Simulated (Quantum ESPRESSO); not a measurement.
# Collinear magnetic orders of MnS2 (Hauerite) with Quantum ESPRESSO, part 2 of 2

A self-consistent run ends on one state, which hangs on the start. Several orders of MnS2 (Hauerite) are started in Quantum ESPRESSO and their energies compared.

Quantum ESPRESSO 7.5; PBEsol with U = 4 eV on Mn d (ortho-atomic projectors); plane waves with GBRV 1.5 PBEsol potentials, no spin-orbit coupling.

So far, absolute magnetization (μB): step 2 (run 1, typed as ferro ++++) 20.0.

### Step 3. Start 2: antiferro ++−−

The input, pw.in:

```
&CONTROL
  calculation = 'scf'
  prefix = 'pwscf'
  outdir = './tmp'
  pseudo_dir = './pseudo'
  disk_io = 'nowf'
/
&SYSTEM
  ibrav = 0
  celldm(1) = 8
  nat = 12
  ntyp = 3
  ecutwfc = 40
  ecutrho = 280
  nbnd = 70
  occupations = 'smearing'
  smearing = 'fd'
  degauss = 0.00367493
  nspin = 2
  starting_magnetization(1) = 0.3
  starting_magnetization(2) = -0.3
  starting_magnetization(3) = 0
/
&ELECTRONS
  conv_thr = 2.4d-08
  electron_maxstep = 150
  mixing_beta = 0.3
/
ATOMIC_SPECIES
Mn1    54.9380 mn_pbesol_v1.5.uspp.F.UPF
Mn2    54.9380 mn_pbesol_v1.5.uspp.F.UPF
S      32.0600 s_pbesol_v1.4.uspp.F.UPF
CELL_PARAMETERS alat
   1.4402075227304    0.0000000000000    0.0000000000000
   0.0000000000000    1.4402075227304    0.0000000000000
   0.0000000000000    0.0000000000000    1.4402075227304
ATOMIC_POSITIONS crystal
Mn1     0.0000000000    0.0000000000    0.0000000000
Mn1     0.5000000000    0.0000000000    0.5000000000
Mn2     0.5000000000    0.5000000000    0.0000000000
Mn2     0.0000000000    0.5000000000    0.5000000000
S       0.4012000000    0.4012000000    0.4012000000
S       0.0988000000    0.5988000000    0.9012000000
S       0.9012000000    0.0988000000    0.5988000000
S       0.5988000000    0.9012000000    0.0988000000
S       0.5988000000    0.5988000000    0.5988000000
S       0.9012000000    0.4012000000    0.0988000000
S       0.0988000000    0.9012000000    0.4012000000
S       0.4012000000    0.0988000000    0.9012000000
K_POINTS automatic
4 4 4 0 0 0
HUBBARD {ortho-atomic}
U Mn1-3d 4.0000
U Mn2-3d 4.0000
```

On the command line:

```
$ OMP_NUM_THREADS=1 mpirun -n 4 pw.x -nk 4 -in pw.in > pw.out
```

The program printed:

```text
[banner, memory and clock lines left out]
Program PWSCF v.7.5 starts

     Message from routine setup:
     using ibrav=0 with symmetry is DISCOURAGED, use correct ibrav instead

     bravais-lattice index     =            0
     lattice parameter (alat)  =       8.0000  a.u.
     unit-cell volume          =    1529.4849 (a.u.)^3
     number of atoms/cell      =           12
     number of atomic types    =            3
     number of electrons       =       108.00
     number of Kohn-Sham states=           70
     kinetic-energy cutoff     =      40.0000  Ry
     charge density cutoff     =     280.0000  Ry
     scf convergence threshold =      2.4E-08
     mixing beta               =       0.3000
     number of iterations used =            8  plain     mixing
     Exchange-correlation= SLA  PW   PSX  PSC
                           (   1   4  10   8   0   0   0)
     Hubbard projectors: ortho-atomic
     Hubbard parameters of DFT+U (Dudarev formulation) in eV:
     U(Mn1-3d) =  4.0000
     U(Mn2-3d) =  4.0000

     Internal variables: lda_plus_u =T, lda_plus_u_kind = 0

     Internal variables: orbital_resolved =F, hub_pot_fix =F, apply_U = F

     celldm(1)=   8.000000  celldm(2)=   0.000000  celldm(3)=   0.000000
     celldm(4)=   0.000000  celldm(5)=   0.000000  celldm(6)=   0.000000

     crystal axes: (cart. coord. in units of alat)
               a(1) = (   1.440208   0.000000   0.000000 )
               a(2) = (   0.000000   1.440208   0.000000 )
               a(3) = (   0.000000   0.000000   1.440208 )

     reciprocal axes: (cart. coord. in units 2 pi/alat)
               b(1) = (  0.694344  0.000000  0.000000 )
               b(2) = (  0.000000  0.694344  0.000000 )
               b(3) = (  0.000000  0.000000  0.694344 )

     PseudoPot. # 1 for Mn read from file:
     mn_pbesol_v1.5.uspp.F.UPF
     Pseudo is Ultrasoft + core correction, Zval = 15.0

     PseudoPot. # 2 for Mn read from file:
     mn_pbesol_v1.5.uspp.F.UPF
     Pseudo is Ultrasoft + core correction, Zval = 15.0

     PseudoPot. # 3 for S  read from file:
     s_pbesol_v1.4.uspp.F.UPF
     Pseudo is Ultrasoft + core correction, Zval =  6.0

     atomic species   valence    mass     pseudopotential
     Mn1              15.00    54.93800     Mn( 1.00)
     Mn2              15.00    54.93800     Mn( 1.00)
     S                 6.00    32.06000     S ( 1.00)

     Starting magnetic structure
     atomic species   magnetization
     Mn1             0.300
     Mn2            -0.300
     S               0.000

      4 Sym. Ops., with inversion, found ( 2 have fractional translation)

   Cartesian axes

     site n.     atom                  positions (alat units)
         1        Mn1    tau(   1) = (   0.0000000   0.0000000   0.0000000  )
         2        Mn1    tau(   2) = (   0.7201038   0.0000000   0.7201038  )
         3        Mn2    tau(   3) = (   0.7201038   0.7201038   0.0000000  )
         4        Mn2    tau(   4) = (   0.0000000   0.7201038   0.7201038  )
         5        S      tau(   5) = (   0.5778113   0.5778113   0.5778113  )
         6        S      tau(   6) = (   0.1422925   0.8623963   1.2979150  )
         7        S      tau(   7) = (   1.2979150   0.1422925   0.8623963  )
         8        S      tau(   8) = (   0.8623963   1.2979150   0.1422925  )
         9        S      tau(   9) = (   0.8623963   0.8623963   0.8623963  )
        10        S      tau(  10) = (   1.2979150   0.5778113   0.1422925  )
        11        S      tau(  11) = (   0.1422925   1.2979150   0.5778113  )
        12        S      tau(  12) = (   0.5778113   0.1422925   1.2979150  )

     number of k points=    30  Fermi-Dirac smearing, width (Ry)=  0.0037
                       cart. coord. in units 2pi/alat
        k(    1) = (   0.0000000   0.0000000   0.0000000), wk =   0.0156250
        k(    2) = (   0.0000000   0.0000000   0.1735861), wk =   0.0312500
        k(    3) = (   0.0000000   0.0000000  -0.3471722), wk =   0.0156250
        k(    4) = (   0.0000000   0.1735861   0.1735861), wk =   0.0625000
        k(    5) = (   0.0000000   0.1735861  -0.3471722), wk =   0.0312500
        [... 25 further k-points ...]

     Dense  grid:   121265 G-vectors     FFT dimensions: (  64,  64,  64)

     Smooth grid:    52299 G-vectors     FFT dimensions: (  48,  48,  48)

     Check: negative core charge=   -0.000027
     Generating pointlists ...
     new r_m :   0.2524 (alat units)  2.0191 (a.u.) for type    1
     new r_m :   0.2524 (alat units)  2.0191 (a.u.) for type    2
     new r_m :   0.2033 (alat units)  1.6266 (a.u.) for type    3

     Initial potential from superposition of free atoms

     starting charge     105.9994, renormalised to     108.0000

     STARTING HUBBARD OCCUPATIONS:

     =================== HUBBARD OCCUPATIONS ===================
     ------------------------ ATOM    1 ------------------------
     Tr[ns(  1)] (up, down, total) =   5.00000  0.00000  5.00000
     Atomic magnetic moment for atom   1 =   5.00000
     [... lines left out ...]
     ------------------------ ATOM    2 ------------------------
     Tr[ns(  2)] (up, down, total) =   5.00000  0.00000  5.00000
     Atomic magnetic moment for atom   2 =   5.00000
     [... lines left out ...]
     ------------------------ ATOM    3 ------------------------
     Tr[ns(  3)] (up, down, total) =   0.00000  5.00000  5.00000
     Atomic magnetic moment for atom   3 =  -5.00000
     [... lines left out ...]
     ------------------------ ATOM    4 ------------------------
     Tr[ns(  4)] (up, down, total) =   0.00000  5.00000  5.00000
     Atomic magnetic moment for atom   4 =  -5.00000
     [... lines left out ...]
     Number of occupied Hubbard levels =   20.0000

     Atomic wfc used for Hubbard projectors are orthogonalized

     Starting wfcs are   84 randomized atomic wfcs

     Self-consistent Calculation

     iteration #  1     ecut=    40.00 Ry     beta= 0.30
     Davidson diagonalization with overlap
     ethr =  1.00E-02,  avg # of iterations =  4.7

     =================== HUBBARD OCCUPATIONS ===================
     ------------------------ ATOM    1 ------------------------
     Tr[ns(  1)] (up, down, total) =   4.89237  0.18816  5.08053
     Atomic magnetic moment for atom   1 =   4.70421
     [... lines left out ...]
     ------------------------ ATOM    2 ------------------------
     Tr[ns(  2)] (up, down, total) =   4.89237  0.18816  5.08053
     Atomic magnetic moment for atom   2 =   4.70421
     [... lines left out ...]
     ------------------------ ATOM    3 ------------------------
     Tr[ns(  3)] (up, down, total) =   0.18818  4.89233  5.08051
     Atomic magnetic moment for atom   3 =  -4.70415
     [... lines left out ...]
     ------------------------ ATOM    4 ------------------------
     Tr[ns(  4)] (up, down, total) =   0.18818  4.89233  5.08051
     Atomic magnetic moment for atom   4 =  -4.70415
     [... lines left out ...]
     Number of occupied Hubbard levels =   20.3221

     Threshold (ethr) on eigenvalues was too large:
     Diagonalizing with lowered threshold

     Davidson diagonalization with overlap
     ethr =  9.52E-04,  avg # of iterations =  2.0

     total energy              =   -1036.21471116 Ry
     estimated scf accuracy    <       1.13308279 Ry

     total magnetization       =     0.00 Bohr mag/cell
     absolute magnetization    =    19.16 Bohr mag/cell

     iteration #  2     ecut=    40.00 Ry     beta= 0.30
     Davidson diagonalization with overlap
     ethr =  1.05E-03,  avg # of iterations =  2.3

     total energy              =   -1036.40828557 Ry
     estimated scf accuracy    <       0.11684840 Ry

     total magnetization       =    -0.00 Bohr mag/cell
     absolute magnetization    =    19.18 Bohr mag/cell

     [... further iterations left out ...]

     iteration # 11     ecut=    40.00 Ry     beta= 0.30
     Davidson diagonalization with overlap
     ethr =  1.27E-09,  avg # of iterations =  2.0

     negative rho (up, down):  1.322E-03 1.322E-03

     total energy              =   -1036.44218567 Ry
     estimated scf accuracy    <       0.00000043 Ry

     total magnetization       =    -0.00 Bohr mag/cell
     absolute magnetization    =    19.24 Bohr mag/cell

     iteration # 12     ecut=    40.00 Ry     beta= 0.30
     Davidson diagonalization with overlap
     ethr =  3.95E-10,  avg # of iterations =  3.4

     negative rho (up, down):  1.321E-03 1.321E-03

     Magnetic moment per site  (integrated on atomic sphere of radius R)
     atom   1 (R=0.252)  charge= 13.1454  magn=  4.4086
     atom   2 (R=0.252)  charge= 13.1454  magn=  4.4086
     atom   3 (R=0.252)  charge= 13.1454  magn= -4.4086
     atom   4 (R=0.252)  charge= 13.1454  magn= -4.4086
     atom   5 (R=0.203)  charge=  3.1468  magn= -0.0129
     atom   6 (R=0.203)  charge=  3.1468  magn= -0.0129
     atom   7 (R=0.203)  charge=  3.1468  magn=  0.0129
     atom   8 (R=0.203)  charge=  3.1468  magn=  0.0129
     atom   9 (R=0.203)  charge=  3.1468  magn= -0.0129
     atom  10 (R=0.203)  charge=  3.1468  magn= -0.0129
     atom  11 (R=0.203)  charge=  3.1468  magn=  0.0129
     atom  12 (R=0.203)  charge=  3.1468  magn=  0.0129

     End of self-consistent calculation

     =================== HUBBARD OCCUPATIONS ===================
     ------------------------ ATOM    1 ------------------------
     Tr[ns(  1)] (up, down, total) =   4.96032  0.30524  5.26556
     Atomic magnetic moment for atom   1 =   4.65509
     [... lines left out ...]
     ------------------------ ATOM    2 ------------------------
     Tr[ns(  2)] (up, down, total) =   4.96032  0.30524  5.26556
     Atomic magnetic moment for atom   2 =   4.65509
     [... lines left out ...]
     ------------------------ ATOM    3 ------------------------
     Tr[ns(  3)] (up, down, total) =   0.30524  4.96032  5.26556
     Atomic magnetic moment for atom   3 =  -4.65509
     [... lines left out ...]
     ------------------------ ATOM    4 ------------------------
     Tr[ns(  4)] (up, down, total) =   0.30524  4.96032  5.26556
     Atomic magnetic moment for atom   4 =  -4.65509
     [... lines left out ...]
     Number of occupied Hubbard levels =   21.0622

     [... lines left out ...]
     the Fermi energy is     9.1564 ev

!    total energy              =   -1036.44218582 Ry
     estimated scf accuracy    <          4.4E-09 Ry
     smearing contrib. (-TS)   =      -0.00000040 Ry
     internal energy E=F+TS    =   -1036.44218542 Ry

     The total energy is F=E-TS. E is the sum of the following terms:
     one-electron contribution =    -591.70456613 Ry
     hartree contribution      =     334.42690073 Ry
     xc contribution           =    -172.77169926 Ry
     ewald contribution        =    -606.57718300 Ry
     Hubbard energy            =       0.18436224 Ry

     total magnetization       =     0.00 Bohr mag/cell
     absolute magnetization    =    19.24 Bohr mag/cell

     convergence has been achieved in  12 iterations
```

It took 5.9 min on 4 MPI ranks of Intel Xeon Platinum 8259CL at 2.50GHz (Skylake/Cascade Lake), shared host; peak memory 1.5 GiB; 23 min of CPU time.

Spin moment in the atom's sphere by atom:

| atom | spin moment in the atom's sphere (μB) |
| --- | --- |
| Mn1 | 4.41 |
| Mn2 | 4.41 |
| Mn3 | -4.41 |
| Mn4 | -4.41 |
| S5 | -0.01 |
| S6 | -0.01 |
| S7 | 0.01 |
| S8 | 0.01 |
| S9 | -0.01 |
| S10 | -0.01 |
| S11 | 0.01 |
| S12 | 0.01 |

Read from the output:

| Property | Result |
| --- | --- |
| smearing term TS | 5.45e-6 eV |
| magnetization | 0 μB |
| absolute magnetization | 19.24 μB |
| final state | antiferromagnetic |

### Step 4. Start 3: ferri +++−

pw.in, as its differences from that of step 3:

```diff
@@ -14,3 +14,3 @@
   ecutrho = 280
-  nbnd = 70
+  nbnd = 74
   occupations = 'smearing'
@@ -39,3 +39,3 @@
 Mn1     0.5000000000    0.0000000000    0.5000000000
-Mn2     0.5000000000    0.5000000000    0.0000000000
+Mn1     0.5000000000    0.5000000000    0.0000000000
 Mn2     0.0000000000    0.5000000000    0.5000000000
```

The program printed:

```text
     [... lines left out ...]
Program PWSCF v.7.5 starts
     [... lines left out ...]
     number of atoms/cell      =           12
     [... lines left out ...]
     number of electrons       =       108.00
     number of Kohn-Sham states=           74
     kinetic-energy cutoff     =      40.0000  Ry
     charge density cutoff     =     280.0000  Ry
     scf convergence threshold =      2.4E-08
     [... lines left out ...]
      6 Sym. Ops., with inversion, found ( 4 have fractional translation)
     [... lines left out ...]
     number of k points=    14  Fermi-Dirac smearing, width (Ry)=  0.0037
     [... lines left out ...]
     iteration # 12     ecut=    40.00 Ry     beta= 0.30
     [... lines left out ...]
     Magnetic moment per site  (integrated on atomic sphere of radius R)
     atom   1 (R=0.252)  charge= 13.1418  magn=  4.4298
     atom   2 (R=0.252)  charge= 13.1418  magn=  4.4298
     atom   3 (R=0.252)  charge= 13.1418  magn=  4.4298
     atom   4 (R=0.252)  charge= 13.1492  magn= -4.3867
     atom   5 (R=0.203)  charge=  3.1470  magn=  0.0159
     atom   6 (R=0.203)  charge=  3.1470  magn=  0.0159
     atom   7 (R=0.203)  charge=  3.1470  magn=  0.0159
     atom   8 (R=0.203)  charge=  3.1491  magn=  0.0423
     atom   9 (R=0.203)  charge=  3.1470  magn=  0.0159
     atom  10 (R=0.203)  charge=  3.1470  magn=  0.0159
     atom  11 (R=0.203)  charge=  3.1470  magn=  0.0159
     atom  12 (R=0.203)  charge=  3.1491  magn=  0.0423
     [... lines left out ...]
     Tr[ns(  1)] (up, down, total) =   4.96286  0.29020  5.25305
     [... lines left out ...]
     Tr[ns(  2)] (up, down, total) =   4.96286  0.29020  5.25305
     [... lines left out ...]
     Tr[ns(  3)] (up, down, total) =   4.96286  0.29020  5.25305
     [... lines left out ...]
     Tr[ns(  4)] (up, down, total) =   0.32097  4.95773  5.27870
     [... lines left out ...]
     the Fermi energy is     9.1743 ev
!    total energy              =   -1036.43814722 Ry
     estimated scf accuracy    <          4.1E-09 Ry
     smearing contrib. (-TS)   =      -0.00000084 Ry
     [... lines left out ...]
     total magnetization       =    10.00 Bohr mag/cell
     absolute magnetization    =    19.44 Bohr mag/cell
     convergence has been achieved in  12 iterations
```

It took 3.4 min on 4 MPI ranks; peak memory 1.2 GiB.

Spin moment in the atom's sphere by atom:

| atom | spin moment in the atom's sphere (μB) |
| --- | --- |
| Mn1 | 4.43 |
| Mn2 | 4.43 |
| Mn3 | 4.43 |
| Mn4 | -4.39 |
| S5 | 0.02 |
| S6 | 0.02 |
| S7 | 0.02 |
| S8 | 0.04 |
| S9 | 0.02 |
| S10 | 0.02 |
| S11 | 0.02 |
| S12 | 0.04 |

Numbers from this step:

| Property | Result |
| --- | --- |
| smearing term TS | 1.14e-5 eV |
| magnetization | 10 μB |
| absolute magnetization | 19.44 μB |
| final state | ferrimagnetic |

### Step 5. Energies of the orders

An order is kept where moments of 0.15 μB or more survive with the typed signs; meshes match where a doubled cell samples the same k points as the first cell.

Ferrimagnetic means that a moment over 0.15 μB on a transition or rare-earth metal, induced ones included, opposes the net moment. Orders:

| start | final state | typed order kept | energy over the lowest (meV a seeded atom) | largest site moment (μB) | net moment (μB a cell of the first run) | mesh matched | CPU time (s) |
| --- | --- | --- | --- | --- | --- | --- | --- |
| ferro ++++ | ferromagnetic | yes | 55.02 | 4.45 | 20 | yes | 659.6 |
| antiferro ++-- | antiferromagnetic | yes | 0 | 4.409 | 0 | yes | 1404 |
| ferri +++- | ferrimagnetic | yes | 13.74 | 4.43 | 10 | yes | 814.2 |

### Step 6. Occupations of the corrected shells in the lowest state

Occupations of the Hubbard shells:

| block | type | shell | spin | electrons | occupation numbers |
| --- | --- | --- | --- | --- | --- |
| 1 | Mn1 | 3d | up | 4.96 | 0.990 0.991 0.992 0.992 0.995 |
| 1 | Mn1 | 3d | down | 0.3052 | 0.015 0.017 0.031 0.118 0.125 |
| 2 | Mn1 | 3d | up | 4.96 | 0.990 0.991 0.992 0.992 0.995 |
| 2 | Mn1 | 3d | down | 0.3052 | 0.015 0.017 0.031 0.118 0.125 |
| 3 | Mn2 | 3d | up | 0.3052 | 0.015 0.017 0.031 0.118 0.125 |
| 3 | Mn2 | 3d | down | 4.96 | 0.990 0.991 0.992 0.992 0.995 |
| 4 | Mn2 | 3d | up | 0.3052 | 0.015 0.017 0.031 0.118 0.125 |
| 4 | Mn2 | 3d | down | 4.96 | 0.990 0.991 0.992 0.992 0.995 |

### Step 7. Results

| Quantity | Value |
| --- | --- |
| lowest state found | antiferromagnetic (from antiferro ++--) |
| largest site moment | 4.41 μB |
| next state with moments | ferrimagnetic, 13.7 meV a seeded atom higher |

Only these 3 starts were compared; other wavevectors, canted and longer-period orders were not.

[Logs and program files are shortened in this print: banners, set-up blocks, solver, clock and traceback lines can be left out without a mark of their own.]

[Logs are printed without paths, hosts, clocks, repeated set-up lines and the standing remarks that a program may print on its own settings, such as how far it seeks lower states.]

[Hosts, paths, dates, database ids (printed as entryN), source tags and the programs' standing remarks are cut or masked in the printed files.]

[Where a cell is said to come from a database of computed structures, the database is the Materials Project.]
